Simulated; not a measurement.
# Absorption of blue light at 2.8 eV in a 60 nm film of cubic CsPbBr₃ on a transparent substrate

## What is wanted

In a layer that turns blue light into carriers, the absorbed share of the incident light sets how many carriers each photon can yield. This memo estimates that share for a 60 nm film of cubic CsPbBr₃, together with the absorption depth and the coating that would suppress the front reflection. A film so much thinner than the wavelength calls for adding amplitudes. Adding intensities is simpler, and the memo tests how much error it brings.

The film is smooth and the light falls at normal incidence from air. The substrate is treated as infinitely thick, so nothing returns from its far side. Cubic symmetry makes the dielectric function a single complex number, $\varepsilon=\varepsilon_1+i\varepsilon_2$.

| quantity | symbol | value | unit | origin |
| --- | --- | --- | --- | --- |
| origin of the cell | $\text{cell}$ | measured (diffraction) | – | structure |
| k-point mesh of the sum over transitions (the ground-state density came from a 4×4×4 mesh) | $\mathbf{k}$ | 6×6×6 | – | setting of the run |
| Gaussian broadening of the spectrum | $\sigma$ | 0.15 | eV | setting of the run |
| least direct gap | $E_g^{dir}$ | 1.533 | eV | computed [1] |
| photon energy | $E$ | 2.8 | eV | chosen condition |
| ε₁ at that energy | $\varepsilon_1$ | 6.801 | – | computed [1] |
| ε₂ at that energy | $\varepsilon_2$ | 3.851 | – | computed [1] |
| film thickness | $d$ | 60 | nm | chosen condition |
| refractive index of the substrate | $n_s$ | 1.45 | – | chosen condition |

[1] Computed: unnamed code, DFT, PBE, plane waves, norm-conserving files, scalar-relativistic, independent-particle optical response without local fields.

Constants: $hc$ = 1239.8 eV nm.

The optical data are computed. Starting structures of one or more of the runs came from the Crystallography Open Database.

## Optical constants and absorption depth

For a field varying in time as $e^{-i\omega t}$, Maxwell's equations in a uniform non-magnetic medium give

$$\frac{d^2E}{dz^2}+\left(\frac{2\pi}{\lambda}\right)^2\varepsilon E=0,\qquad E\propto e^{2\pi iNz/\lambda},\qquad N=n+i\kappa=\sqrt{\varepsilon}.$$

Squaring $N$ gives $n^2-\kappa^2=\varepsilon_1$ and $2n\kappa=\varepsilon_2$, while its modulus gives $n^2+\kappa^2=|\varepsilon|$. Hence

$$n=\sqrt{\frac{|\varepsilon|+\varepsilon_1}{2}},\qquad \kappa=\frac{\varepsilon_2}{2n}.$$

The intensity follows $|E|^2\propto e^{-4\pi\kappa z/\lambda}$, so $\alpha=4\pi\kappa/\lambda$. In numbers:

$$\lambda=\frac{hc}{E}=\frac{1239.8\ \text{eV nm}}{2.8\ \text{eV}}=442.8\ \text{nm}$$

$$|\varepsilon|=\sqrt{6.801^2+3.851^2}=7.816$$

$$n=\sqrt{\frac{7.816+6.801}{2}}=2.703,\qquad \kappa=\frac{3.851}{2\times2.703}=0.7124$$

$$\alpha=\frac{4\pi\times0.7124}{442.8\ \text{nm}}\times10^7\ \frac{\text{nm}}{\text{cm}}=2.02\times10^5\ \text{cm}^{-1}$$

The absorption depth $1/\alpha$ is about 50 nm, slightly less than the film thickness. One pass transmits

$$\tau=e^{-\alpha d}=\exp\left(-2.02\times10^5\ \text{cm}^{-1}\times60\times10^{-7}\ \text{cm}\right)=0.298.$$

## Reflection at the two faces

At normal incidence $E$ and $H$ are continuous across a face, and $H\propto NE$ for a forward wave and $-NE$ for a backward one. With unit incident amplitude,

$$1+r=t,\qquad N_1(1-r)=N_2t\quad\Rightarrow\quad r=\frac{N_1-N_2}{N_1+N_2},\qquad R=|r|^2.$$

For the front and back faces,

$$R_1=\frac{(2.703-1)^2+0.7124^2}{(2.703+1)^2+0.7124^2}=\frac{3.408}{14.22}=0.240$$

$$R_2=\frac{(2.703-1.45)^2+0.7124^2}{(2.703+1.45)^2+0.7124^2}=\frac{2.078}{17.75}=0.117$$

## Absorbed share by ray optics

A share $1-R_1$ enters. The first pass absorbs $1-\tau$ of it, and the return pass absorbs $R_2\tau(1-\tau)$. A share $R_1R_2\tau^2$ then starts the next round trip. Adding intensities, which drops every interference term, gives a geometric series:

$$A=(1-R_1)(1-\tau)(1+R_2\tau)\sum_{m=0}^{\infty}(R_1R_2\tau^2)^m=\frac{(1-R_1)(1-\tau)(1+R_2\tau)}{1-R_1R_2\tau^2}.$$

The first pass alone gives

$$A_1=(1-0.240)(1-0.298)=0.534,$$

and all passes give

$$A=\frac{(1-0.240)(1-0.298)(1+0.117\times0.298)}{1-0.240\times0.117\times0.298^2}=0.554.$$

## The same film with amplitudes added

Let $p=e^{4\pi iNd/\lambda}$ be the factor for one round trip. Seen from inside, the front face reflects $-r_1$ and transmits $1-r_1$. The reflected amplitudes sum to

$$r=r_1+(1-r_1^2)\,r_2p\sum_{m=0}^{\infty}(-r_1r_2p)^m=\frac{r_1+r_2p}{1+r_1r_2p},$$

which is Airy's formula. The transmitted amplitudes sum in the same way to $t_1t_2\sqrt p/(1+r_1r_2p)$, so that

$$R=|r|^2,\qquad T=\frac{n_s|t_1t_2|^2|p|}{|1+r_1r_2p|^2},\qquad t_1=1+r_1,\quad t_2=1+r_2.$$

In the last row of the table the two columns hold $R$ and $T$, in that order.

amplitudes for the coherent sum: r = (r₁ + r₂p)/(1 + r₁r₂p), with R = ∣r∣², T = n_s∣t₁t₂∣²∣p∣/∣1 + r₁r₂p∣², t₁ = 1 + r₁, t₂ = 1 + r₂ (from n, κ, d and λ above):

| quantity | real part | imaginary part |
| --- | --- | --- |
| r₁ = (1 − N)/(1 + N) | −0.479 | −0.100 |
| r₂ = (N − n_s)/(N + n_s) | 0.322 | 0.116 |
| p = exp(4πiNd/λ) | −0.0326 | −0.295 |
| R and T of the film | 0.257 | 0.222 |

The absorbed share is $1-R-T=0.520$ from the unrounded amplitudes; the rounded entries differ from this by one unit in the last digit.

The optical thickness in half wavelengths is

$$\frac{2nd}{\lambda}=\frac{2\times2.703\times60}{442.8}=0.733,$$

about midway between the quarter-wave condition, where the two reflections add, and the half-wave condition, where they tend to cancel.

## The front coating

For a lossless quarter-wave layer of index $n_c$ on thick crystal, Airy's formula with $p=-1$ reduces to

$$r=\frac{N-n_c^2}{N+n_c^2}.$$

Neglecting $\kappa$, this vanishes for

$$n_c=\sqrt{2.703}=1.64,\qquad d_c=\frac{\lambda}{4n_c}=\frac{442.8\ \text{nm}}{4\times1.64}=67.5\ \text{nm}.$$

With $\kappa$ restored, a reflectivity $\kappa^2/(4n^2+\kappa^2)$ remains, about 2 %. The coating therefore suppresses the front reflection of thick crystal without quite cancelling it. On the thin film the wave returning from the substrate also matters, and the layer should be tuned to the complex $r$ of the whole film.

## What interference changes

| quantity | this estimate | held against | unit | estimate less reference |
| --- | --- | --- | --- | --- |
| absorbed share, all passes | 0.554 | 0.520 (a) | – | +0.034 (+6.5 %) |
| absorbed share, single pass | 0.534 | 0.520 (a) | – | +0.014 (+2.7 %) |
| front-face reflectivity, against the reflectance of the whole film | 0.240 | 0.257 (a) | – | −0.017 (−6.6 %) |

(a) Exact coherent solution for the same film (Airy's formula with the complex index).

The reference is an exact solution for the same idealised film and the same optical constants. It tests the adding of intensities and says nothing about the constants themselves.

Interference lowers the absorbed share by 0.034. About a third of this is extra reflection: the returning ray adds only some 0.006 to $R_1$, which leaves about 0.01 of the film's reflectance to interference. The other two thirds is extra transmission. Most of that arises at the back face, where the forward and reflected waves overlap in an absorbing medium. The product of $E$ and $H$ there gives a transmitted fraction

$$1-R_2+\frac{2\kappa}{n}\,\mathrm{Im}\,r_2,$$

and the last term, about 0.06, is missing from the ray sum. Weighted by $(1-R_1)\tau$, it accounts for about 0.014 of the incident light. Interference between repeated passes supplies the rest.

The single-pass value lies closer to the reference only because two omissions partly cancel: it leaves out the absorption of the returning light as well as the loss through interference.

## Answer, doubt and the limiting input

For these constants the film absorbs 52 % of the incident light. The ray estimate comes close at this thickness, but that doesn't carry over to others. Near the quarter-wave thickness $\lambda/4n$, about 41 nm, the two reflections add and the ray sum overstates the absorbed share considerably more. The thickness of a smooth film should therefore be chosen with the coherent sum.

The limiting input is $\varepsilon_2$ at 2.8 eV. This photon lies about 1.3 eV above the computed direct gap. The real edge is in the green, so blue light is still absorbed, but much nearer the edge. Semilocal bands place the edge too low; leaving out spin-orbit coupling, which is strong in the lead-derived conduction bands, raises it and hides part of that error. At room temperature the crystal is also no longer cubic, and its tilted octahedra widen the gap. These points suggest that the computed absorption is too strong, although the missing electron–hole attraction acts the other way. The coarse $6\times6\times6$ mesh adds scatter of either sign.

At fixed $n$, $\alpha$ is proportional to $\varepsilon_2$ and the absorption depth to $1/\varepsilon_2$. An error of a factor of two is plausible here. Halving $\alpha$ would double the depth to about 100 nm and replace $\tau$ by $\sqrt\tau$, bringing the single-pass share down to roughly 0.35. That doubt is several times the interference correction.

Ellipsometry on the actual film, giving $n$ and $\kappa$ at this wavelength, would remove most of it. A better calculation would need spin-orbit coupling, quasiparticle energies, electron–hole interaction, the room-temperature structure and a denser mesh.

Measured cost: 58 s on 4 threads of Arm Neoverse V2, shared host (SCF and optical response, PBE, CsPbBr3, 5 atoms, k-mesh 4×4×4, cutoff 850 eV, dense mesh 6×6×6).
